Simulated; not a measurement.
# Where Sb_Mg puts its levels in the gap of MgF2 (P4_2/mnm), part 2 of 2

Aim: at which Fermi levels does Sb_Mg in MgF2 (P4_2/mnm) change its charge? The model is a cell of 72 host atoms with 1 Mg taken out and 1 Sb put in.

Place-levels on PBEsol runs: charge-transition levels and formation energies with image-charge correction and potential alignment at the atomic sites; PAW set soft_1.

So far: Set-up; Charge states; Levels against the band edges, PBEsol.

## (3) Levels against the band edges, PBEsol (continued)

Levels between the charges placed, in eV above the valence top:

```
        gap (eV)  (+2/+1)  (+1/0)  (0/−1)
PBEsol      6.89     0.56    5.34    6.32
```

Corrections by state:

```
charge  moment (μB)  image terms and alignment (eV)  band filling (eV)                               ε used  over the lowest of its charge, as the program ranks them, band filling apart (eV)
    +2          1.0                           2.124                  -  principal values (4.84, 5.73, 5.73)                                                                              0.000
    +1          0.0                           0.695                  -  principal values (4.84, 5.73, 5.73)                                                                              0.000
     0          1.0                           0.000                  -                                    -                                                                              0.000
    −1          0.0                           0.085                  -  principal values (4.84, 5.73, 5.73)                                                                              0.000
```

The charged structures listed were also run neutral, and place-levels reads from each pair, by the potential or the spins, how wide the charge is by which they differ; that can be the carrier of either run.

```
charge  rms radius (Å)  spread where it is widest against the cell (Å)  wide from (Å)  reading
    +2             3.7                                            2.17           1.61     wide
    +1             2.7                                            1.58           1.61   narrow
    −1             1.9                                            1.31           1.61   narrow
```

The neutral runs of these pairs need not share the spin of the lowest neutral state, and very wide values only mean spread over the cell.

From the program's caveats on the states, each cut to its opening words:

- charge +2 (1 μB): it parts from the run at its places by a charge that spreads by about 2.2 Å along one vector (1.6 Å or more is wide), by its potential at epsilon [2.03, 2.03, [...]
- charge +2 (1 μB): its alignment with the host at atomic sites is doubtful: the mean over the far sites moves by +0.1248 eV from their farther parts to their nearer, more than [...]
- charge +2 (1 μB): its displacements don't fall off away from the defect: farther atoms stand 0.036 Å off the host's places
- charge +2 (1 μB), 0 (1 μB): flagged: stability check not made
- charge +1: its alignment with the host at atomic sites is doubtful: the mean over the far sites moves by +0.0765 eV from their farther parts to their nearer, more than [...]
- charge +1: its displacements don't fall off away from the defect: farther atoms stand 0.031 Å off the host's places
- charge 0 (1 μB): its alignment with the host at atomic sites is doubtful: the mean over the far sites moves by +0.0645 eV from their farther parts to their nearer, more than [...]
- charge 0 (1 μB): its displacements don't fall off away from the defect: farther atoms stand 0.02 Å off the host's places
- charge −1: its alignment with the host at atomic sites is doubtful: the mean over the far sites moves by +0.0624 eV from their farther parts to their nearer, more than [...]
- charge −1: its displacements don't fall off away from the defect: farther atoms stand 0.041 Å off the host's places

The host's formation energy from the elements is -3.531 eV per atom; it sets how far the chemical potentials can move.

Limit set by the element alone; other compounds of these elements are not counted. Chemical potentials from the elements' reference states: F 0.00 eV, Mg -10.59 eV, Sb 0.00 eV. Formation energies (F-rich), with the Fermi level at the valence top and at the conduction bottom (gap 6.89 eV):

```
charge  at valence top (eV)  at conduction bottom (eV)  correction included (eV)
    +2                -8.65                       5.13                      2.12
    +1                -8.08                      -1.20                      0.69
     0                -2.75                      -2.75                      0.00
    −1                 3.57                      -3.31                      0.09
```

```csv
Fermi level (eV),lowest formation energy (eV)
0.00,-8.65
0.63,-7.46
1.25,-6.83
1.88,-6.21
2.50,-5.58
3.13,-4.96
3.76,-4.32
4.38,-3.70
5.01,-3.07
5.64,-2.75
6.26,-2.75
6.89,-3.31
```

Limit set by the element alone; other compounds of these elements are not counted. Chemical potentials from the elements' reference states: Mg 0.00 eV, F -5.30 eV, Sb 0.00 eV. Formation energy by charge state (Mg-rich; gap 6.89 eV):

```
charge  at valence top (eV)  at conduction bottom (eV)  correction included (eV)
    +2                 1.95                      15.72                      2.12
    +1                 2.51                       9.40                      0.69
     0                 7.84                       7.84                      0.00
    −1                14.17                       7.28                      0.09
```

```csv
Fermi level (eV),lowest formation energy (eV)
0.00,1.95
0.63,3.13
1.25,3.76
1.88,4.39
2.50,5.01
3.13,5.64
3.76,6.27
4.38,6.89
5.01,7.52
5.64,7.84
6.26,7.84
6.89,7.28
```

## (4) The same at the relaxations' own k-points

The relaxations' own energies give the levels at their sampling, for comparison.

levels.relax_mesh.yaml

```yaml
host:
  run: host.relax.run
  levels_from: { run: edges.relax.run }
states: [qm1.relax.run, q0_M1.relax.run, qp1.relax.run, qp2_M1.relax.run]
chemical_potentials:
  Mg:
    energy: -1912.054729
    dataset: "<sha256 of the dataset>"
  Sb:
    energy: -6408.164209
    dataset: <sha256 of the dataset>
```

Run with:

```sh
dft place-levels levels.relax_mesh.yaml -- --threads 4 --pin off --max-ram 15073MiB
```

The program printed:

```text
(+2/+1) 0.562 eV above the valence edge, 6.325 eV under the conduction edge
(+1/0) 5.338 eV above the valence edge, 1.550 eV under the conduction edge
(0/-1) 6.327 eV above the valence edge, 0.560 eV under the conduction edge
formation energy of charge +2: +1.948 eV with the Fermi level at the valence edge
formation energy of charge +1: +2.510 eV with the Fermi level at the valence edge
formation energy of charge 0: +7.847 eV with the Fermi level at the valence edge
formation energy of charge -1: +14.174 eV with the Fermi level at the valence edge
  edges by pbesol of host.levels_from (edges.relax.run), its mesh sampled to repeats of 27.57 Å (the valence edge +0.099 eV and the conduction edge -0.585 eV from those of the host's own run), gap 6.887 eV; the host is sampled to repeats of 13.06 Å
[... the lines on each state left out ...]
```

Elapsed: 0.17 s, on 4 threads of Arm Neoverse V1, shared host.

Levels between neighbouring charges, in eV above the valence top:

```
                        gap (eV)  (+2/+1)  (+1/0)  (0/−1)
one point at (¼, ¼, ¼)      6.89     0.56    5.34    6.33
  a 2×2×2 shifted mesh      6.89     0.56    5.34    6.32
```

Going from one point at (¼, ¼, ¼) to a 2×2×2 shifted mesh moves the levels that carry no band-filling term by up to 0.01 eV and formation energies against the elements by up to 0.01 eV.

## (5) Outcome

* gap of the host: 6.89 eV (PBEsol)
* level (plus 2/plus 1): 0.56 eV above the valence top
* level (plus 1/0): 5.34 eV above the valence top
* level (0/minus 1): 6.32 eV above the valence top
* lowest of the charges placed, just above the valence top (0.02 eV): +2
* lowest of the charges placed, just below the conduction bottom (0.02 eV): −1
* lowest formation energy at mid-gap of the charges run, F-rich: -4.64 eV
* lowest formation energy at mid-gap of the charges run, Mg-rich: 5.95 eV

**Reading.** Of the charges placed (−1, 0, +1 and +2), the lowest changes at 0.56 eV (+2/+1), 5.34 eV (+1/0) and 6.32 eV (0/−1) above the valence top, in a gap of 6.89 eV. (+2/+1) lies nearer to a band edge than the share of the finite-size correction in it (1.43 eV), and that correction holds for a localised charge alone. Charges above +2 and below −1 were not placed, so these runs say nothing of levels that involve them. States placed: +2 at 1 μB; +1 at 0 μB; 0 at 1 μB; −1 at 0 μB. Other spin states or structures, where not listed, weren't placed. Corrections reach 2.1 eV, so the cell is small for these charges and their levels are rough. Sb is taken at its element; compounds, which aren't counted here, bound the chemical potentials and would shift these formation energies. The lowest formation energy (F-rich) is negative across the gap, so the defect would form by itself: these chemical potentials lie beyond what competing compounds allow, or the host is unstable against it. Going from one point at (¼, ¼, ¼) to a 2×2×2 shifted mesh moves the levels that carry no band-filling term by up to 0.01 eV and formation energies against the elements by up to 0.01 eV. The program doubts the alignment of potentials for at least one state, a sign that the cell is small. Keep in mind: PBEsol makes the gap too small and tends to spread out bound carriers; where a gas molecule sets a chemical potential or the host's formation energy, its binding is uncorrected; spin–orbit coupling, which can matter with heavy atoms, is left out.

[Logs are printed without paths, hosts, clocks, repeated set-up lines and the standing remarks that a program may print on its own settings, such as how far it seeks lower states.]

[Hosts, paths, dates, database ids (printed as entryN), source tags and the programs' standing remarks are cut or masked in the printed files.]

[Where a table of states has a column of steps, it counts the stored structures, which are thinned; the runs took as many ionic steps or more.]

[A defect's name tells the site on which it was built; relaxed atoms can leave that site.]

[For some hosts the program warned that the k-mesh of the response run may be too coarse for force constants and the static dielectric constant; such warnings are not shown here.]
